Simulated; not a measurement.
# Bands by layer and vacuum level of monolayer In3Te4, part 2 of 4

How far below the vacuum do the levels of monolayer In3Te4 lie, and where along the normal do they sit?

DFT, PBEsol, plane-wave PAW, default files, scalar-relativistic (the session's first sound run).

So far, work function, upper face (eV): step 3 (relaxing the atoms) 5.17.

### 4. Bands by layer (continued)

A(k,E), total over k along the path and E. Zero: Fermi level.

Ten even steps from '_' (0.0 eV⁻¹) to '@' (9.7 eV⁻¹), each cell a mean:
```
++--::....::----::....______..::__....______________....::++
__..::::::::..________::......__..____....________..____..__
________________________..________..____..::......____..____
________________________....______..::________..____..______
______..::....::::==**@@@@@@**++======++++==--------::______
..::::........--==++**##%%####==::::::::::::::..--::..::::..
++====--::--++==++==++==::--++++++--------::--==::....::--++
::..__..::::::--..--::______..--==----::--::::..::==--::--::
__..::::::----::--::__________..::------------::::::----..__
__..::====--..::::______..______....::..::::------::__....__
----::::..__::::____..........____....::::::::::::====..::--
::::::__..--::____....________..____..____________..::++--::
==------::______..______________..____..________________::==
....__________....__..........____....__....________..::....
____________..::......________................::::..________
__________::::..____________________::......::::::..________
__....--==--::....______________............______..::::..__
++====--..________..............______....__........::::==++
________________________________________..............::..__
______________________________________________....__________
____________________________________________________________
____________________________________________________________
```
Columns: k along the path (Å⁻¹) from 0 to 2.28; rows upwards: E (eV) from -7.7 to 1.08.

A(k,E), top over k along the path and E. Zero: Fermi level.

Values in eV⁻¹, 12 rows by 16 columns, each cell a mean:
```
0.74 0.58 0.57 0.56 0.27 0.31 0.35 0.37 0.29 0.31 0.32 0.07 0.05 0.25 0.32 0.73
0.05 0.07 0.09 0.08 0.07 0.11 0.35 0.19 0.12 0.27 0.21 0.42 0.43 0.23 0.30 0.06
0.10 0.32 0.38 0.41 0.92 1.80 2.63 2.19 1.27 1.01 0.97 0.83 0.72 0.77 0.38 0.11
1.16 0.95 0.92 1.28 1.36 1.17 0.43 0.90 1.37 1.03 0.99 1.07 1.20 0.81 0.62 1.10
0.57 0.59 0.73 0.92 0.79 0.29 0.06 0.10 0.59 0.76 0.80 0.84 0.65 0.89 1.11 0.62
0.73 0.83 0.86 0.54 0.33 0.18 0.36 0.30 0.15 0.47 0.52 0.55 0.71 0.78 0.49 0.67
0.68 0.61 0.50 0.28 0.16 0.19 0.05 0.09 0.26 0.21 0.24 0.11 0.07 0.14 0.60 0.71
0.27 0.17 0.07 0.19 0.47 0.44 0.44 0.44 0.44 0.38 0.28 0.27 0.22 0.23 0.26 0.28
0.07 0.16 0.63 0.65 0.18 0.06 0.05 0.05 0.10 0.38 0.61 0.47 0.45 0.42 0.23 0.07
0.94 0.86 0.39 0.18 0.23 0.25 0.25 0.25 0.24 0.22 0.26 0.47 0.50 0.51 0.72 0.92
0.05 0.04 0.02 0.01 0.01 0.02 0.02 0.02 0.01 0.01 0.02 0.14 0.21 0.21 0.15 0.06
0.01 0.01 0.01 0.01 0.01 0.01 0.01 0.01 0.01 0.01 0.01 0.01 0.02 0.02 0.01 0.01
```
Columns: k along the path (Å⁻¹) from 0 to 2.28; rows upwards: E (eV) from -7.7 to 1.08.

A(k,E), middle over k along the path and E. Zero: Fermi level.

Values in eV⁻¹, 12 rows by 16 columns, each cell a mean:
```
1.26 1.10 1.10 1.07 0.76 0.61 0.38 0.56 0.72 0.31 0.29 0.08 0.06 0.28 0.40 1.23
0.07 0.10 0.13 0.13 0.10 0.12 0.33 0.19 0.20 0.60 0.25 0.41 0.43 0.27 0.50 0.08
0.10 0.43 0.53 0.54 0.95 1.57 1.86 1.61 1.19 1.24 1.56 1.28 1.07 1.14 0.49 0.11
1.11 0.71 0.71 1.23 1.75 2.22 2.82 2.79 1.91 0.99 0.73 0.86 1.03 0.67 0.48 1.06
0.28 0.40 0.94 1.20 1.07 0.79 0.13 0.29 1.14 1.44 1.28 1.06 0.74 0.74 0.92 0.31
0.85 1.21 0.87 0.86 0.69 0.31 0.46 0.44 0.34 0.57 0.78 1.20 1.56 1.57 0.71 0.76
1.54 1.30 1.28 0.59 0.35 0.37 0.06 0.15 0.55 0.42 0.44 0.15 0.11 0.28 1.21 1.59
0.52 0.42 0.14 0.34 0.59 0.29 0.28 0.28 0.36 0.61 0.54 0.72 0.71 0.72 0.72 0.56
0.10 0.14 0.51 0.83 0.21 0.08 0.06 0.07 0.12 0.41 0.62 0.56 0.53 0.53 0.33 0.10
1.45 1.44 1.12 0.57 0.56 0.58 0.57 0.58 0.58 0.60 0.76 0.48 0.29 0.32 0.79 1.42
0.15 0.10 0.05 0.03 0.03 0.03 0.03 0.03 0.03 0.03 0.06 0.52 0.76 0.74 0.54 0.17
0.02 0.02 0.02 0.01 0.01 0.01 0.01 0.01 0.01 0.01 0.02 0.03 0.04 0.03 0.03 0.02
```
Columns: k along the path (Å⁻¹) from 0 to 2.28; rows upwards: E (eV) from -7.7 to 1.08.

Peaks of A(k,E) at the labelled points: for each region the eleven nearest the zero at most, each over 6 % of that point's highest, and the highest may be left out; weight and spread sum the levels within three half widths or 0.3 eV, so near peaks share levels. Peaks of the spectral function, the first 40 of 70 rows:

```tsv
point	weight on	E (eV)	A (1/eV)	weight near the peak	rms spread of levels (eV)
K	total	-6.04	5.719	3	0.076
K	total	-5.9	8.787	3	0.076
K	total	-4	8.294	2	0
K	total	-3.7	4.654	1	0
K	total	-3.14	8.157	2	0
K	total	-1.98	4.306	1	0
K	total	-1.54	8.632	3	0.099
K	total	-1.34	5.111	3	0.099
K	total	0.94	9.713	3	0.044
K	top	-5.9	3.115	0.794	0.023
K	top	-4	2.086	0.509	0
K	top	-3.7	0.669	0.12	0
K	top	-3.14	2.6	0.643	0
K	top	-1.98	1.814	0.435	0
K	top	-1.54	2.363	0.932	0.105
K	top	-1.34	1.912	0.932	0.105
K	top	0.94	2.672	0.759	0.038
K	middle	-6.06	4.043	1.286	0.071
K	middle	-4	3.738	0.889	0
K	middle	-3.7	3.025	0.693	0
K	middle	-3.14	2.713	0.657	0
K	middle	-1.98	0.554	0.105	0
K	middle	-1.54	3.238	0.969	0.083
K	middle	0.96	3.985	1.319	0.046
Γ	total	-4.48	4.007	1	0
Γ	total	-2.92	4.06	1	0
Γ	total	-1.22	10.19	4	0.076
Γ	total	-1.08	10.69	5	0.147
Γ	total	-0.68	16.97	5	0.059
Γ	total	0.34	4.227	1	0
Γ	total	1.18	4.312	1	0
Γ	top	-5.88	0.841	0.21	0
Γ	top	-4.48	1.464	0.367	0
Γ	top	-2.92	1.237	0.306	0
Γ	top	-1.06	1.119	0.547	0.161
Γ	top	-0.68	7.695	2.205	0.051
Γ	top	0.34	1.33	0.314	0
Γ	top	1.18	1.466	0.346	0
Γ	middle	-4.48	0.898	0.222	0
Γ	middle	-2.92	1.431	0.351	0
```

The DOS has structure finer than the step of the table below, so its rows give means over 0.5 eV, whole bins alone (the curve runs from -16.6 to 4.53 eV). Peaks (eV: height): total -14.47: 91.2; Te 5p -5.78: 2.57, -2.17: 4.64, -1.48: 6.24, -0.68: 7.39; Te 5s -10.28: 6.37; In 5p -10.78: 1.08, -3.17: 1.45, 3.62: 3.18, 4.12: 3.61; In 5s -5.78: 2.77, 1.02: 1.11, 1.73: 1.49.

Table of DOS by E, zero at the Fermi level; means over each step; values in states/eV/cell:

```tsv
E (eV)	total	Te 5p	Te 5s	In 5p	In 5s	In 4d
-15.5	0	0	0	0	0	0
-15.0	1.43	0.00660	0.0340	0.00335	5.2e-4	1.39
-14.5	54.6	0.177	0.295	0.0439	0.00603	54.1
-14.0	3.96	0.00668	0.00194	0.00111	1.5e-4	3.95
-13.5	0	0	0	0	0	0
-13.0	0	0	0	0	0	0
-12.5	0.107	0.00168	0.0701	0.00838	0.0265	1.1e-4
-12.0	1.01	0.0227	0.647	0.150	0.187	0.00249
-11.5	2.26	0.0522	1.48	0.458	0.247	0.0184
-11.0	4.55	0.0619	3.25	0.923	0.236	0.0784
-10.5	6.26	0.0402	4.94	0.906	0.174	0.196
-10.0	1.81	0.00737	1.49	0.203	0.0390	0.0686
-9.5	0	0	3.4e-5	4.7e-6	0	0
-9.0	0	0	0	0	0	0
-8.5	0	0	0	0	0	0
-8.0	0	0	0	0	0	0
-7.5	0	0	0	0	0	0
-7.0	0.00872	0.00431	1.4e-4	1.6e-4	0.00406	0
-6.5	0.962	0.462	0.0205	0.0227	0.451	0.00293
-6.0	3.06	1.36	0.134	0.0956	1.45	0.00742
-5.5	3.92	1.65	0.254	0.133	1.85	0.00923
-5.0	2.34	0.962	0.275	0.112	0.973	0.00620
-4.5	2.38	1.21	0.207	0.514	0.433	0.00431
-4.0	1.93	1.10	0.0707	0.588	0.161	0.00394
-3.5	2.86	1.75	0.0882	0.831	0.167	0.00728
-3.0	4.63	2.99	0.130	1.26	0.203	0.0127
-2.5	4.76	3.33	0.0898	1.16	0.129	0.0152
-2.0	5.48	4.04	0.122	1.11	0.147	0.0213
-1.5	7.19	5.70	0.140	1.10	0.149	0.0296
-1.0	5.51	4.68	0.0531	0.537	0.152	0.0324
-0.5	4.19	3.69	0.0206	0.219	0.190	0.0250
0.0	1.31	0.570	0.0300	0.283	0.390	0.00242
0.5	2.20	0.966	0.0459	0.438	0.682	0.00451
1.0	2.74	1.33	0.0406	0.409	0.880	0.00631
1.5	3.17	1.48	0.0859	0.340	1.14	0.00514
2.0	1.56	0.694	0.0655	0.171	0.544	0.00184
2.5	1.08	0.120	0.165	0.682	0.0338	6.9e-4
3.0	3.16	0.418	0.355	2.05	0.0720	0.00231
3.5	4.66	0.734	0.362	2.72	0.104	0.00350
4.0	6.45	1.10	0.272	3.01	0.148	0.00342
```

Sums over each group's atoms; a table of it gives point samples, which can step over narrow peaks. The DOS of the group by E, zero at the Fermi level; 7 of 15 lines; values in states/eV:

```tsv
E (eV)	other layers: Te 5p	layer 1: Te 5p	layer 3: Te 5p	other layers: Te 5s	layer 2: In 5p	other layers: In 5p	middle: In 5p
-16	0	0	0	0	0	0	0
-15	5.3e-4	1.8e-4	3.5e-4	0.00426	2.1e-4	2.1e-4	2.9e-4
-14	0.00104	6.3e-4	4.1e-4	1.9e-4	1.2e-4	1.2e-4	1.3e-4
-13	0	0	0	0	0	0	0
-12	0.0112	0.00382	0.00736	0.318	0.0381	0.0381	0.0703
-11	0.0317	0.0134	0.0183	1.61	0.293	0.293	0.348
-10	0.00251	0.00172	7.9e-4	0.534	0.0647	0.0647	0.0148
-9	0	0	0	0	0	0	0
-8	0	0	0	0	0	0	0
-7	1.8e-4	3.1e-5	1.5e-4	5.6e-6	5.9e-6	5.9e-6	0
-6	0.628	0.188	0.440	0.0591	0.0260	0.0260	0.0355
-5	0.478	0.234	0.244	0.143	0.0277	0.0277	0.0445
-4	0.534	0.165	0.370	0.0290	0.159	0.159	0.266
-3	1.52	0.622	0.897	0.0656	0.458	0.458	0.361
-2	1.91	1.13	0.784	0.0590	0.408	0.408	0.249
-1	2.17	1.18	0.985	0.0261	0.191	0.191	0.136
0	0.288	0.173	0.115	0.0156	0.0854	0.0854	0.123
1	0.714	0.375	0.340	0.0185	0.127	0.127	0.185
2	0.299	0.153	0.146	0.0320	0.0441	0.0441	0.0748
3	0.216	0.154	0.0615	0.186	0.621	0.621	0.886
4	0.564	0.374	0.189	0.138	1.08	1.08	0.903
```

Simulated valence spectra by photon energy, shown to 13 eV, since a deeper line would dwarf them at some energies; the 100 % can be that line's tail at the edge; this run's widths, added to any smearing of the DOS itself: Gaussian 0.15 eV, Lorentzian 0.2 eV plus 0.03 an eV of depth. Intensity against binding energy, zero at the Fermi level; values in % of the maximum within 13 eV:

```tsv
binding energy (eV)	21.2 eV	100 eV	1486.7 eV	5950 eV	8047.8 eV
-1.0	1.80	1.98	2.83	1.91	1.67
-0.5	3.25	3.05	4.38	3.24	2.86
0.0	12.5	10.7	15.4	13.5	12.3
0.5	61.2	40.3	59.3	50.0	44.3
1.0	80.9	53.6	77.4	65.1	57.5
1.5	99.4	68.6	93.9	79.2	70.2
2.0	74.4	51.4	73.1	62.0	55.0
2.5	61.0	40.6	62.5	53.3	47.4
3.0	52.4	35.9	56.6	48.9	43.7
3.5	33.7	24.2	38.8	33.6	30.2
4.0	22.7	18.3	29.1	25.5	23.1
4.5	21.9	23.0	33.3	31.1	29.0
5.0	19.1	27.9	36.3	35.9	34.4
5.5	25.0	36.8	48.2	48.5	46.5
6.0	19.8	27.5	39.1	38.6	36.9
6.5	8.58	12.7	19.1	17.2	16.2
7.0	2.49	6.35	8.93	6.11	5.60
7.5	1.30	5.70	7.74	4.42	3.96
8.0	0.904	6.26	8.29	4.44	3.96
8.5	0.734	7.63	9.81	5.36	4.83
9.0	0.704	10.5	12.8	7.70	7.11
9.5	0.917	18.0	20.3	14.7	14.0
10.0	2.39	54.4	53.6	49.8	49.3
10.5	4.94	98.2	99.8	99.7	99.7
11.0	4.08	72.3	84.7	81.3	80.8
11.5	-	49.3	63.3	51.1	49.6
12.0	-	40.8	56.1	32.2	29.5
12.5	-	46.0	65.3	22.8	18.2
```

Maxima picked by a test of local sharpness, so broad peaks and shoulders can be missing; peaks within 0.45 eV of a curve's cut are left out. Valence peaks, by row:

```tsv
photon energy (eV)	binding energy (eV)	height (% of the maximum within 13 eV)	main shell	its share (%)
21.2	10.65	5.052	In 5p	56.65
21.2	5.7	27.47	Te 5p	96.88
21.2	4.35	22.93	Te 5p	89.89
21.2	1.5	100	Te 5p	95.66
21.2	0.75	92.79	Te 5p	98.02
100	14.45	1317	In 4d	99.64
100	10.4	100	Te 5s	79.96
100	5.7	39.26	In 5s	42.89
100	3.05	36.18	Te 5p	72.71
100	1.5	68.98	Te 5p	86.53
100	0.75	60.31	Te 5p	89.26
1487	14.45	1921	In 4d	99.73
1487	10.5	100	Te 5s	70.12
1487	5.7	52.88	Te 5p	45.38
1487	4.45	33.43	Te 5p	55.51
1487	3.05	56.8	Te 5p	74.56
1487	2.1	73.53	Te 5p	81.55
1487	1.5	94.43	Te 5p	85.48
1487	0.75	88.31	Te 5p	89.21
5950	14.45	449.8	In 4d	98.67
5950	10.5	100	Te 5s	88.58
5950	5.7	53.26	In 5s	47.04
5950	3.05	49.09	Te 5p	74.26
5950	2.1	62.4	Te 5p	81.94
5950	1.5	79.66	Te 5p	85.86
5950	0.75	74.39	Te 5p	90.42
8048	14.45	290.9	In 4d	97.96
8048	10.5	100	Te 5s	90.98
8048	5.7	51.08	In 5s	50.11
8048	3.05	43.92	Te 5p	72.98
8048	2.1	55.39	Te 5p	81.1
8048	1.5	70.54	Te 5p	85.13
8048	0.75	65.75	Te 5p	89.88
```

The planar mean, electrostatic potential oscillates, so the rows of the table below give means over windows of 1 Å about each position, cut where the curve ends. Its maxima inside the range that stand out by 2 % of the span (Å: eV): 7.7: 1.25, 10.1: -0.735, 11.1: 1.22, 14.6: 1.22, 15.6: -0.735, 18.0: 1.25. Its minima: 7.3: -0.462, 8.7: -5.77, 10.6: -1.63, 12.8: -5.59, 15.1: -1.63, 17.0: -5.77, 18.4: -0.462.

From the Fermi level. The planar mean, electrostatic potential by z; means over each step:

z (Å), planar mean, electrostatic potential (eV) and a bar from the least value:
```
        0       5.17 ##############################
        1       5.17 ##############################
        2       5.17 ##############################
        3       5.17 ##############################
        4       5.16 ##############################
        5       5.14 ##############################
        6       4.76 #############################
        7       1.27 ###################
        8      -0.85 #############
        9      -5.52 
       10      -2.08 ##########
       11      -0.05 ###############
       12      -3.04 #######
       13      -4.97 ##
       14      -1.66 ###########
       15      -0.54 ##############
       16      -3.30 ######
       17      -5.01 #
       18       0.19 ################
       19       2.62 #######################
       20       4.99 ##############################
       21       5.16 ##############################
       22       5.17 ##############################
       23       5.17 ##############################
       24       5.17 ##############################
       25       5.17 ##############################
```

Sums over each group's atoms; left-over states aren't shared out by site. Site centres, by row:

```tsv
group	element	shell	occupied states	centre of occupied part (eV)	centre up to the window's top (eV)
layer 1	Te	5s	1.742	-9.949	-8.822
layer 1	Te	5p	4.224	-2.289	-1.295
layer 2	In	5s	1.232	-5.664	-3.089
layer 2	In	5p	1.781	-4.691	-0.4948
layer 2	In	4d	9.992	-14.39	-14.38
layer 3	Te	5s	1.715	-10.21	-8.698
layer 3	Te	5p	4.187	-2.858	-2.07
middle	In	5s	1.336	-5.257	-3.282
middle	In	5p	1.705	-4.973	-0.4587
middle	In	4d	9.992	-14.43	-14.42
other layers	Te	5s	3.457	-10.08	-8.76
other layers	Te	5p	8.411	-2.572	-1.667
other layers	In	5s	1.232	-5.664	-3.089
other layers	In	5p	1.781	-4.691	-0.4948
other layers	In	4d	9.992	-14.39	-14.38
```

The spectra weight each projected shell by its atomic cross section (Dirac–Hartree–Slater) and angular factor, for linear light with the analyser at 54.7° from the polarisation. Broadening, on top of any smearing of the DOS itself: a Gaussian of 0.15 eV and a Lorentzian of 0.2 eV plus 0.03 times the binding energy (full widths), Fermi edge at 300 K. Each atom is damped by exp[−depth/(λ cos θ)], θ = 60° from the normal, λ from the universal curve. Curves are cut 10 eV under the photon energy, above any shell that the free atom's threshold puts out of reach, or at the lower edge of the window: 11.2 eV at 21.2 eV, 16.6 eV at 100 eV, 16.6 eV at 1486.7 eV, 16.6 eV at 5950 eV and 16.6 eV at 8047.8 eV. Dipole terms alone, which is rough above 3 keV; no background, satellites or final-state effects.

Share of each shell in the spectrum's area (%), by photon energy:

```tsv
shell	21.2 eV	100 eV	1486.7 eV	5950 eV	8047.8 eV
Te 5s	0.8	7.8	5.3	18.2	23.6
Te 5p	92.6	9.1	9.6	22.2	24.6
In 5s	0.1	2.0	1.7	5.8	7.4
In 5p	6.6	0.8	1.1	2.4	2.7
In 4d	0.0	80.3	82.3	51.4	41.7
```

Cross sections used, in Mb an electron:

```tsv
shell	21.2 eV	100 eV	1486.7 eV	5950 eV	8047.8 eV
Te 5s	0.034	0.042	8.4e-4	6.2e-5	3.3e-5
Te 5p	1.4	0.020	6.2e-4	3.1e-5	1.4e-5
In 5s	0.0079	0.026	5.0e-4	3.6e-5	1.9e-5
In 5p	0.37	0.0074	2.4e-4	1.1e-5	4.9e-6
In 4d	-	0.13	0.0031	4.1e-5	1.4e-5
```

Regions along c: top from 15.5 to 21.9 Å, middle from 10.5 to 15.2 Å.

States with weight above 0.08 nearest the zero at K of the zone, within the window kept, -6.5 to 1.2 eV (levels that the program groups as degenerate share a row):

```tsv
E (eV)	weight, total	weight, top	weight, middle
-6.06	1.00	0.02	0.94
-5.90	2.00	0.78	0.34
-4.00	2.00	0.51	0.89
-3.69	1.00	0.12	0.69
-3.14	2.00	0.64	0.66
-1.99	1.00	0.43	0.10
-1.54	2.00	0.53	0.78
-1.33	1.00	0.41	0.19
0.94	2.00	0.60	0.70
1.03	1.00	0.16	0.61
```

States with weight above 0.08 nearest the zero at Γ of the zone, within the window kept, -6.5 to 1.2 eV (levels that the program groups as degenerate share a row):

```tsv
E (eV)	weight, total	weight, top	weight, middle
-5.88	1.00	0.21	0.49
-4.47	1.00	0.37	0.22
-2.92	1.00	0.31	0.35
-1.22	2.00	0.09	1.69
-1.07	2.00	0.15	1.56
-0.82	1.00	0.30	0.33
-0.69	2.00	0.97	0.04
-0.66	2.00	0.93	0.12
0.34	1.00	0.31	0.34
1.17	1.00	0.35	0.24
```

States with weight above 0.08 nearest the zero at M of the zone, within the window kept, -6.5 to 1.2 eV (levels that the program groups as degenerate share a row):

```tsv
E (eV)	weight, total	weight, top	weight, middle
-3.00	1.00	0.33	0.27
-2.86	1.00	0.12	0.71
-2.62	1.00	0.20	0.52
-2.21	1.00	0.34	0.28
-1.69	1.00	0.41	0.17
-1.48	1.00	0.40	0.20
-1.32	1.00	0.23	0.47
-0.76	1.00	0.21	0.54
-0.64	1.00	0.33	0.29
0.01	1.00	0.32	0.30
```

The largest force component on a free atom is 0.103 eV/Å. The relaxation held a dispersion term that this run leaves out, so the two needn't agree; the term doesn't enter the levels. At the Fermi level the DOS is 1.52 states/eV a cell, and on the broadened curves Te 5p holds 43 % of the total there.

Run time: 55 s on 2 threads of Arm Neoverse V1, shared host (SCF, states at listed k-points, fields at the nuclei and DOS, PBEsol, In3Te4, 7 atoms, k-mesh 12×12×1, cutoff 420 eV).

[end of part 2 of 4]

[Logs are printed without paths, hosts, clocks, repeated set-up lines and the standing remarks that a program may print on its own settings, such as how far it seeks lower states.]

[Hosts, paths, dates, database ids (printed as entryN), source tags and the programs' standing remarks are cut or masked in the printed files.]

[Maps of the electrostatic potential energy from the program leave out the sawtooth potential of an applied field or a dipole correction, so their vacuum need not be flat; work functions include it.]
